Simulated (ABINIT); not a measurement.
**Quasiparticle gap of NaHO (P4/nmm) in ABINIT**

Aim: the G0W0 gap of NaHO (P4/nmm) on LDA, step by step.

Calculated with ABINIT 10.8.3; LDA and many-body steps on it, plane waves.

### 1. Set-up

Symmetry: P4/nmm, No. 129, tetragonal system. The conventional cell has a = 4.410 Å, b = 4.410 Å, c = 3.215 Å, α = 90.00°, β = 90.00°, γ = 90.00°. Na has 4 O at 2.33 Å nearest. Nearest to H lie 1 O at 0.97 Å. O has 2 H at 0.97 to 2.25 Å and 4 Na at 2.33 Å nearest. Farther neighbours and most contacts between anions are not listed.

The cell and positions are those that the Materials Project relaxed with its own functionals (PBE, PBE+U or r2SCAN), kept fixed.

### 2. Ground state

This step: ABINIT 10.8.3; DFT, LDA, plane waves, norm-conserving pseudopotentials.

The ground-state density comes first.

run.abi reads:

```
acell 3*1.0 Angstrom
rprim 
  4.410346716200 0.000000000000 0.000000000000
  0.000000000000 4.410346716200 0.000000000000
  0.000000000000 0.000000000000 3.215392708200
ntypat 3
znucl 11 1 8
natom 6
typat 1 1 2 2 3 3
xred 
  0.000000000000 0.000000000000 0.000000000000
  0.500000000000 0.500000000000 0.000000000000
  0.000000000000 0.500000000000 0.535675870000
  0.500000000000 0.000000000000 0.464324130000
  0.000000000000 0.500000000000 0.235235840000
  0.500000000000 0.000000000000 0.764764160000
pp_dirpath "pseudos"
pseudos "Na.upf, H.upf, O.upf"
ecut 38
ngkpt 6 6 6
nshiftk 1
shiftk 0 0 0
kptopt 1
chksymbreak 0
nband 23
occopt 1
tolvrs 1e-10
nstep 60
prtwf 0
optforces 0
optstress 0
indata_prefix "in"
outdata_prefix "out"
tmpdata_prefix "tmp"
```

On the command line:

```sh
> OMP_NUM_THREADS=1 mpirun -n 4 abinit run.abi > log
```

Numbers of over 12 decimals in the logs are rounded to 6 here.

The log of the run:

```text
.Version 10.8.3 of ABINIT. v10.8.2 released Aug 2026.

 Symmetries : space group P4/n m m (#129); Bravais tP (primitive tetrag.)
================================================================================
 Values of the parameters that define the memory need of the present run
     intxc =       0    ionmov =       0      iscf =       7    lmnmax =       5
     lnmax =       5     mgfft =      48  mpssoang =       3    mqgrid =    3001
     natom =       6  nloc_mem =       1    nspden =       1   nspinor =       1
    nsppol =       1      nsym =      16    n1xccc =    2501    ntypat =       3
    occopt =       1   xclevel =       1
-    mband =          23        mffmem =           1         mkmem =          10
       mpw =        4757          nfft =       82944          nkpt =          40
================================================================================
  Rough estimation (10% accuracy) of disk space for files :
================================================================================

--------------------------------------------------------------------------------
------------- Echo of variables that govern the present computation ------------
--------------------------------------------------------------------------------
 -outvars: echo values of preprocessed input variables --------
            acell      1.8897261259E+00  1.8897261259E+00  1.8897261259E+00 Bohr

      chksymbreak           0
             ecut      3.80000000E+01 Hartree
-          fftalg         312

              ixc       -1012
              kpt      0.00000000E+00  0.00000000E+00  0.00000000E+00
                       1.66666667E-01  0.00000000E+00  0.00000000E+00
                       3.33333333E-01  0.00000000E+00  0.00000000E+00
                       5.00000000E-01  0.00000000E+00  0.00000000E+00
                       1.66666667E-01  1.66666667E-01  0.00000000E+00
                       3.33333333E-01  1.66666667E-01  0.00000000E+00
                       5.00000000E-01  1.66666667E-01  0.00000000E+00
                       3.33333333E-01  3.33333333E-01  0.00000000E+00
                       5.00000000E-01  3.33333333E-01  0.00000000E+00
   [... 29 further rows ...]
                       5.00000000E-01  3.33333333E-01  5.00000000E-01
                       5.00000000E-01  5.00000000E-01  5.00000000E-01
         kptrlatt        6    0    0      0    6    0      0    0    6
          kptrlen      3.64572696E+01
P           mkmem          10
            natom           6
            nband          23
            ngfft          48      48      36
             nkpt          40
            nstep          60
             nsym          16
           ntypat           3
              occ      2.000000  2.000000  2.000000  2.000000  2.000000  2.000000
                       2.000000  2.000000  2.000000  2.000000  2.000000  2.000000
                       2.000000  2.000000  2.000000  2.000000  0.000000  0.000000
                       0.000000  0.000000  0.000000  0.000000  0.000000
        optforces           0
        optstress           0
            prtwf           0
            rprim      4.4103467162E+00  0.0000000000E+00  0.0000000000E+00
[...]
spgroup         129

           tolvrs      1.00000000E-10

             xred      0.0000000000E+00  0.0000000000E+00  0.0000000000E+00
[...]
znucl       11.00000    1.00000    8.00000

================================================================================

 chkinp: Checking input parameters for consistency.

================================================================================
== DATASET  1 ==================================================================
-   mpi_nproc: 4, omp_nthreads: 1 (-1 if OMP is not activated)

--- !DatasetInfo
iteration_state: {dtset: 1, }
dimensions: {natom: 6, nkpt: 40, mband: 23, nsppol: 1, nspinor: 1, nspden: 1, mpw: 4757, }
cutoff_energies: {ecut:  38.0, pawecutdg:  -1.0, }
electrons: {nelect:   3.20000000E+01, charge:   0.00000000E+00, occopt:   1.00000000E+00, tsmear:   1.00000000E-02, }

 Real(R)+Recip(G) space primitive vectors, cartesian coordinates (Bohr,Bohr^-1):
 R(1)=  8.3343474  0.0000000  0.0000000  G(1)=  0.1199854  0.0000000  0.0000000
 R(2)=  0.0000000  8.3343474  0.0000000  G(2)=  0.0000000  0.1199854  0.0000000
 R(3)=  0.0000000  0.0000000  6.0762116  G(3)=  0.0000000  0.0000000  0.1645762
 Unit cell volume ucvol=  4.2206184E+02 bohr^3
 Angles (23,13,12)=  9.00000000E+01  9.00000000E+01  9.00000000E+01 degrees

 getcut: wavevector=  0.0000  0.0000  0.0000  ngfft=  48  48  36
         ecut(hartree)=     38.000   => boxcut(ratio)=   2.07545

--- Pseudopotential description ------------------------------------------------
- Na Generated using ONCVPSP code by D. R. Hamann
- 11.00000   9.00000  180309                  znucl, zion, pspdat
12 -1012 1 -1 1968                            pspcod,pspxc,lmax,lloc,mmax
     nproj     2     2     0
  pspatm : epsatm=    9.37365322
         --- l  ekb(1:nproj) -->
[...]
pspatm: atomic psp has been read  and splines computed

- H Generated using ONCVPSP code by D. R. Hamann
-  1.00000   1.00000  180309                  znucl, zion, pspdat
12 -1012 1 -1 1180                            pspcod,pspxc,lmax,lloc,mmax
     nproj     2     1     0
  pspatm : epsatm=    0.35439867
         --- l  ekb(1:nproj) -->
[...]
1   -0.275071
 pspatm: atomic psp has been read  and splines computed

- O Generated using ONCVPSP code by D. R. Hamann
-  8.00000   6.00000  201201                  znucl, zion, pspdat
12 -1012 2 -1 926                             pspcod,pspxc,lmax,lloc,mmax
     nproj     2     2     1
  pspatm : epsatm=    6.27558587
         --- l  ekb(1:nproj) -->
[...]
2   -1.033686
 pspatm: atomic psp has been read  and splines computed

   1.02423282E+03                                ecore*ucvol(ha*bohr**3)
--------------------------------------------------------------------------------

_setup2: Arith. and geom. avg. npw (full set) are    4722.764    4722.748

================================================================================

--- !BeginCycle
iteration_state: {dtset: 1, }
solver: {iscf: 7, nstep: 60, nline: 4, wfoptalg: 0, }
tolerances: {tolvrs: 1.00E-10, }

     iter   Etot(hartree)      deltaE(h)  residm     vres2
 ETOT  1  -125.19506321610    -1.252E+02 8.089E-02 9.773E+02
 ETOT  2  -125.12717518746     6.789E-02 3.785E-03 1.059E+03
 ETOT  3  -125.51607576536    -3.889E-01 5.244E-03 3.274E+01
 ETOT  4  -125.52469024689    -8.614E-03 1.774E-04 1.087E+00
 ETOT  5  -125.52499882090    -3.086E-04 9.002E-05 2.225E-02
 ETOT  6  -125.52500598771    -7.167E-06 2.746E-05 3.467E-03
 ETOT  7  -125.52500677368    -7.860E-07 6.237E-05 1.950E-05
 ETOT  8  -125.52500677662    -2.948E-09 1.981E-05 1.692E-06
 ETOT  9  -125.52500677710    -4.719E-10 4.312E-05 5.109E-08
 ETOT 10  -125.52500677711    -1.087E-11 1.345E-05 6.037E-10
 ETOT 11  -125.52500677711     3.695E-13 2.831E-05 4.761E-11

 At SCF step   11       vres2   =  4.76E-11 < tolvrs=  1.00E-10 =>converged.

--- !ResultsGS
iteration_state: {dtset: 1, }
comment   : Summary of ground state results
lattice_vectors:
- [  8.3343474,   0.0000000,   0.0000000, ]
- [  0.0000000,   8.3343474,   0.0000000, ]
- [  0.0000000,   0.0000000,   6.0762116, ]
lattice_lengths: [   8.33435,    8.33435,    6.07621, ]
lattice_angles: [ 90.000,  90.000,  90.000, ] # degrees, (23, 13, 12)
lattice_volume:   4.2206184E+02
convergence: {deltae:  3.695E-13, res2:  4.761E-11, residm:  2.831E-05, diffor:  0.000E+00, }
etotal    :  -1.25525007E+02
entropy   :   0.00000000E+00
fermie    :  -2.23182530E-02
cartesian_stress_tensor: null
pressure_GPa: null
xred      :
- [  0.0000E+00,   0.0000E+00,   0.0000E+00, Na]
- [  5.0000E-01,   5.0000E-01,   0.0000E+00, Na]
- [  0.0000E+00,   5.0000E-01,   5.3568E-01,  H]
- [  5.0000E-01,   0.0000E+00,   4.6432E-01,  H]
- [  0.0000E+00,   5.0000E-01,   2.3524E-01,  O]
- [  5.0000E-01,   0.0000E+00,   7.6476E-01,  O]
cartesian_forces: null
force_length_stats: {min: null, max: null, mean: null, }

 Integrated electronic density in atomic spheres:
 ------------------------------------------------
 Atom  Sphere_radius  Integrated_density
[...]
================================================================================

 ----iterations are completed or convergence reached----

 Mean square residual over all n,k,spin=   33.656E-09; max=  28.308E-06
 reduced coordinates (array xred) for    6 atoms
[...]
0.500000000000      0.500000000000      0.000000000000
       0.000000000000      0.500000000000      0.535675870000
       0.500000000000      0.000000000000      0.464324130000
       0.000000000000      0.500000000000      0.235235840000
       0.500000000000      0.000000000000      0.764764160000
 rms dE/dt=  0.0000E+00; max dE/dt=  0.0000E+00; dE/dt below (all hartree)
    1       0.000000000000      0.000000000000      0.000000000000
    2       0.000000000000      0.000000000000      0.000000000000
    3       0.000000000000      0.000000000000      0.000000000000
    4       0.000000000000      0.000000000000      0.000000000000
    5       0.000000000000      0.000000000000      0.000000000000
    6       0.000000000000      0.000000000000      0.000000000000

 cartesian coordinates (angstrom) at end:
    1      0.000000     0.000000     0.000000
    2      2.205173     2.205173     0.000000
    3      0.000000     2.205173     1.722408
    4      2.205173     0.000000     1.492984
    5      0.000000     2.205173     0.756376
    6      2.205173     0.000000     2.459017
 length scales=  1.889726125908  1.889726125908  1.889726125908 bohr
              =  1.000000000000  1.000000000000  1.000000000000 angstroms
 prteigrs : about to open file out_EIG
 Fermi (or HOMO) energy (hartree) =  -0.02232   Average Vxc (hartree)=  -0.34635
 Eigenvalues (hartree) for nkpt=  40  k points:
 kpt#   1, nband= 23, wtk=  0.00463, kpt=  0.0000  0.0000  0.0000 (reduced coord)
  -1.79506   -1.79444   -0.78697   -0.78647   -0.78647   -0.78572   -0.78240   -0.78240
  -0.63984   -0.62653   -0.14476   -0.13445   -0.06807   -0.06807   -0.02403   -0.02403
   0.09507    0.24510    0.28894    0.40403    0.40403    0.40726    0.42807
 prteigrs : prtvol=0 or 1, do not print more k-points.

--- !EnergyTerms
iteration_state     : {dtset: 1, }
comment             : Components of total free energy in Hartree
kinetic             :  7.89289712748262E+01
hartree             :  4.35666350576272E+01
xc                  : -2.23692993670218E+01
Ewald energy        : -6.96910943523359E+01
psp_core            :  2.42673635685590E+00
local_psp           : -1.23055741859498E+02
non_local_psp       : -3.53312138875610E+01
total_energy        : -1.25525006777107E+02
total_energy_eV     : -3.41570944294125E+03
band_energy         : -2.01915962606386E+01

== END DATASET(S) ==============================================================
================================================================================

 -outvars: echo values of variables after computation  --------
           etotal     -1.2552500678E+02
            nband          23
             nkpt          40
          spgroup         129
 [... the other variables as echoed above ...]

 Calculation completed.
```

Run time: 70 s. Hardware: 4 MPI ranks of Intel Xeon Platinum 8259CL at 2.50GHz (Skylake/Cascade Lake), shared host; peak memory 0.4 GiB; 4.6 min of CPU time.

This step gave:

```
total energy               : -3415.7094 eV
gap                        : 3.194 eV
k of the valence top       : 0.5, 0.5, 0
k of the conduction bottom : 0, 0, 0
least direct gap           : 3.241 eV
```

The gap is indirect, with the least direct gap 0.05 eV higher.

(Continued in part 2 of 3.)

[Paths, hosts, dates, memory and timing lines, banners, echoed tables and standing remarks are left out of the program output.]

[Logs are printed without paths, hosts, clocks, repeated set-up lines and the standing remarks that a program may print on its own settings, such as how far it seeks lower states.]

[Runs of the session that timed out or met a known fault of the program may be left out.]

[Hosts, paths, dates, database ids (printed as entryN), source tags and the programs' standing remarks are cut or masked in the printed files.]

[G0W0 gaps are taken among the corrected bands and points alone; a level outside them can change the order at an edge.]

[Where the unnamed code stands beside ABINIT at settings called matched, ABINIT's density can come from a denser mesh and the files from another edition; pairs whose starting gaps differed by over 0.03 eV were left out, so agreement reads better than it is.]
